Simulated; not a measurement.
# Optical spectrum of TiTeO (model structure), level by level, part 2 of 2

Settings are changed, step by step, from a base run on TiTeO (model structure). The cell was made here by substitution or stacking, whether or not such a phase is known.

DFT, PBE, plane-wave PAW, default files, scalar-relativistic, independent-particle optical response without local fields.

So far. Step 4 (Functional PBEsol): The strongest peak stays at 1.86 eV, at about the same cost. Step 6 (Spin-orbit coupling): The strongest peak stays at 1.86 eV, at 9.1 times the base run's time.

### 7. Functional LDA

The cell stays as it is, so only the potential changes with the functional.

This step: DFT, LDA, plane-wave PAW, default files, scalar-relativistic, independent-particle optical response without local fields.

File input.yaml:

```yaml
crystal:
  lattice:
    - [3.3288833723, -5.8e-09, 0.0]
    - [-1.6644416811, 2.8828975696, 0.0]
    - [0.0, 0.0, 29.4321353335]
  atoms:
    - { symbol: Te, position: [0.6666666667, 0.3333333333, 0.3741138732] }
    - { symbol: Ti, position: [0.0, 0.0, 0.3051702956] }
    - { symbol: O, position: [0.3333333333, 0.6666666667, 0.2832641303] }
  periodic: [true, true, false]
kpoints:
  mp_grid: { grid: [12, 12, 1] }
scf:
  occupations: { method: fermi_dirac, width: 0.05 }
hamiltonian:
  xc: lda
  pseudopotentials: { kind: paw }
output:
  optics:
    e_range: [0, 20]
    de: 0.05
    sigma: 0.05
    drude_damping: 0.03
    nscf_kmesh: { grid: [21, 21, 1] }
    bands: { spectra_wanted_up_to: 20 }
```

On the command line:

```sh
$ dft run input.yaml --threads 4 --pin off --max-ram 8192MiB --backend cpu --events-out ev --progress --plain --runs-dir out
```

Numbers of over 12 decimals in the logs are rounded to 6 here.

The log of the run:

```text
[...]
Crystal: 3 atoms, lattice volume = 282.455 Å³
Basis set: ecut = 420 eV, 5607 PW (Γ)
Bands: 21, of which v1, the nominal top of the filled ones, is band 17 counted from 1 (16 counted from 0)
[...]
k-points: 19 of 144 (time reversal used)
[...]
SCF 1 converged in 12 iterations: F = -9835.298971 eV  dr2 = 1.39e-12
[...]
SCF converged after 12 iterations
Free energy (F): -9835.298971 eV
[...]
Fermi energy:    -4.172083 eV
[...]
(head of the table of spectra)
# intraband_term = drude
# n_periodic_directions = 2
[...]
# eps1_interband_at_0_completed(xx yy zz) = 22.906768 22.906768 2.696857
# k_sum = mesh_cells
# eps2_relative_error = 0.0012
# drude_weight_relative_error = 0.0115
# eps1_interband_at_0_relative_error = 0.0037
# f_sum_interband_n_eff(xx yy zz) = 23.276542 23.276542 23.207429
# f_sum_interband_n_eff_momentum_only(xx yy zz) = 14.747027 14.747027 14.679080
# fermi_ev = -4.173415
# fermi_mp_grid = 21 21 1
# fermi_mp_shift = 0 0 0
# occupation_method = fermi_dirac
# smearing_width_ev = 5e-2
# drude_damping_ev = 3e-2
[...]
# drude_plasma_energy_ev(xx yy zz) = 1.032337 1.032337 0.000000
# f_sum_intraband_n_eff(xx yy zz) = 0.218312 0.218312 0.000000
# f_sum_n_eff(xx yy zz) = 23.494855 23.494855 23.207429 of n_electrons = 34.000000
```

The job ended after 2 min (4 threads of Intel Xeon Platinum 8259CL at 2.50GHz (Skylake/Cascade Lake), shared host; peak memory 2 GiB; 7.6 min of CPU time).

Numbers from this step:

```
strongest absorbance peak                           : 1.831 eV
peak absorbance                                     : 20.79 %
bands summed                                        : 113
spectra valid up to                                 : 27.81 eV
program's estimate of the k-sum error in Im epsilon : 0.12 %
electrons in the f-sum                              : 23.49
```

The absorbance of the free sheet has structure finer than the step of the table below, so its rows give means over 1 eV, whole bins alone (the curve runs from 0.3 to 20 eV). Peaks (eV: height): base run 0.8: 14.1, 1.9: 20.2, 3.0: 14.0, 3.7: 12.2, 4.8: 15.0, 6.7: 13.6, 7.6: 18.9; functional LDA 0.8: 13.7, 1.9: 20.4, 2.9: 14.1, 3.7: 12.6, 4.8: 14.8, 5.1: 12.5, 7.5: 19.5.

The runs together. Table of absorbance of the free sheet by photon energy; means over each step:

```tsv
photon energy (eV)	base run (%)	functional LDA (%)
1	7.23	7.28
2	10.2	10.1
3	8.23	8.24
4	6.99	6.85
5	9.81	10.2
6	6.99	6.90
7	11.7	11.5
8	14.2	14.1
9	6.86	7.03
10	5.10	5.14
11	4.71	4.62
12	4.77	4.81
13	4.04	4.13
14	3.76	3.84
15	3.41	3.55
16	2.99	3.00
17	2.64	2.64
18	2.30	2.22
19	2.31	2.50
```

The strongest peak goes from 1.86 to 1.83 eV, at about the same cost.

### 8. Coarser mesh, 9×9×1

A change of the response mesh tests the sum over the zone.

This step: DFT, PBE, plane-wave PAW, default files, scalar-relativistic, independent-particle optical response without local fields.

Edit input.yaml of step 7 so:

```diff
@@ -15,3 +15,3 @@
 hamiltonian:
-  xc: lda
+  xc: pbe
   pseudopotentials: { kind: paw }
@@ -23,3 +23,3 @@
     drude_damping: 0.03
-    nscf_kmesh: { grid: [21, 21, 1] }
+    nscf_kmesh: { grid: [9, 9, 1] }
     bands: { spectra_wanted_up_to: 20 }
```

The log of the run:

```text
[...]
Crystal: 3 atoms, lattice volume = 282.455 Å³
Basis set: ecut = 420 eV, 5607 PW (Γ)
Bands: 21, of which v1, the nominal top of the filled ones, is band 17 counted from 1 (16 counted from 0)
[...]
k-points: 19 of 144 (time reversal used)
[...]
SCF 1 converged in 11 iterations: F = -10049.647305 eV  dr2 = 8.28e-12
[...]
SCF converged after 11 iterations
Free energy (F): -10049.647305 eV
[...]
Fermi energy:    -3.789873 eV
[...]
(head of the table of spectra)
# intraband_term = drude
# n_periodic_directions = 2
[...]
# eps1_interband_at_0_completed(xx yy zz) = 21.808938 21.808938 2.673131
# k_sum = mesh_cells
# eps2_relative_error = 0.0019
# drude_weight_relative_error = 0.0020
# eps1_interband_at_0_relative_error = 0.0055
# f_sum_interband_n_eff(xx yy zz) = 23.322728 23.322728 23.206923
# f_sum_interband_n_eff_momentum_only(xx yy zz) = 14.733634 14.733634 14.628949
# fermi_ev = -3.789941
# fermi_mp_grid = 9 9 1
# fermi_mp_shift = 0 0 0
# occupation_method = fermi_dirac
# smearing_width_ev = 5e-2
# drude_damping_ev = 3e-2
[...]
# drude_plasma_energy_ev(xx yy zz) = 0.948240 0.948240 0.000000
# f_sum_intraband_n_eff(xx yy zz) = 0.184192 0.184192 0.000000
# f_sum_n_eff(xx yy zz) = 23.506920 23.506920 23.206923 of n_electrons = 34.000000
```

Run time: 50 s. Hardware: 4 threads; peak memory 1.2 GiB.

Read-outs, printed or worked out from the files:

| Property | Result |
| --- | --- |
| strongest absorbance peak | 1.859 eV |
| peak absorbance | 20.21 % |
| bands summed | 115 |
| spectra valid up to | 27.85 eV |
| program's estimate of the k-sum error in Im epsilon | 0.19 % |
| electrons in the f-sum | 23.51 |

The absorbance of the free sheet has structure finer than the step of the table below, so its rows give means over 0.5 eV, whole bins alone (the curve runs from 0.3 to 20 eV). Peaks (eV: height): base run 0.75: 14.1, 1.85: 20.2, 2.95: 14.0, 3.70: 12.2, 4.80: 15.0, 6.70: 13.6, 7.60: 18.9; coarser mesh, 9×9×1 0.75: 14.1, 1.85: 20.2, 2.95: 14.0, 3.70: 12.2, 4.80: 15.0, 6.70: 13.6, 7.60: 18.9.

The runs together. Absorbance of the free sheet against photon energy; means over each step:

```tsv
photon energy (eV)	base run (%)	coarser mesh, 9×9×1 (%)
1.0	9.17	9.18
1.5	7.25	7.25
2.0	12.8	12.8
2.5	5.89	5.89
3.0	9.71	9.71
3.5	8.77	8.77
4.0	6.89	6.88
4.5	6.30	6.31
5.0	10.5	10.5
5.5	9.55	9.56
6.0	6.47	6.47
6.5	8.00	8.00
7.0	10.9	10.9
7.5	15.6	15.6
8.0	14.7	14.7
8.5	9.74	9.74
9.0	6.62	6.63
9.5	5.24	5.24
10.0	5.34	5.34
10.5	4.78	4.78
11.0	4.71	4.71
11.5	4.82	4.83
12.0	4.71	4.71
12.5	4.42	4.42
13.0	4.02	4.02
13.5	3.95	3.95
14.0	3.69	3.70
14.5	3.89	3.89
15.0	3.28	3.28
15.5	3.00	3.00
16.0	3.10	3.10
16.5	2.86	2.86
17.0	2.67	2.67
17.5	2.41	2.41
18.0	2.24	2.24
18.5	2.25	2.25
19.0	2.16	2.16
19.5	2.63	2.63
```

The strongest peak stays at 1.86 eV, in 40 % of the base run's time.

### 9. Cost and result

Missteps, static runs and runs along another axis are left out of this table.

Times are for 4 threads of Intel Xeon Platinum 8259CL at 2.50GHz (Skylake/Cascade Lake), shared host. The series side by side:

```tsv
no.	run	strongest absorbance peak (eV)	time	memory (GiB)
1	spectrum	1.859	2.1 min	1.9
2	functional PBEsol	1.857	2 min	1.8
3	spin-orbit coupling	1.857	19 min	4.8
4	functional LDA	1.831	2 min	2.0
5	coarser mesh, 9×9×1	1.859	50 s	1.2
```

### 10. What came out

| Quantity | Value |
| --- | --- |
| strongest absorbance peak | 1.86 eV |
| peak absorbance | 20.2 % |

In the base run the highest peak of the absorbance, the carriers’ rise at the lowest energies apart, is 20.2 % of normally incident light, at 1.86 eV (E ∥ x, up to 20 eV). The carriers' damping of 0.03 eV is typed, not computed; it shapes the response at the lowest energies. The run has no spin polarisation; magnetic order or correlation, untested here, could change the spectrum. Spin-orbit coupling is left out of the base run although heavy atoms are present. In the base run the cell is 29.4 Å high, and the in-plane polarisability is (ε − 1) times that height over 4π; a run in another cell uses its own height. Bands touch or overlap by little at this level, so the carriers are few and their weight hangs on smearing, mesh and functional. The Fermi-Dirac width of 0.05 eV acts as an electron temperature of 580 K in the carriers' term.

[Logs are printed without paths, hosts, clocks, repeated set-up lines and the standing remarks that a program may print on its own settings, such as how far it seeks lower states.]

[Hosts, paths, dates, database ids (printed as entryN), source tags and the programs' standing remarks are cut or masked in the printed files.]
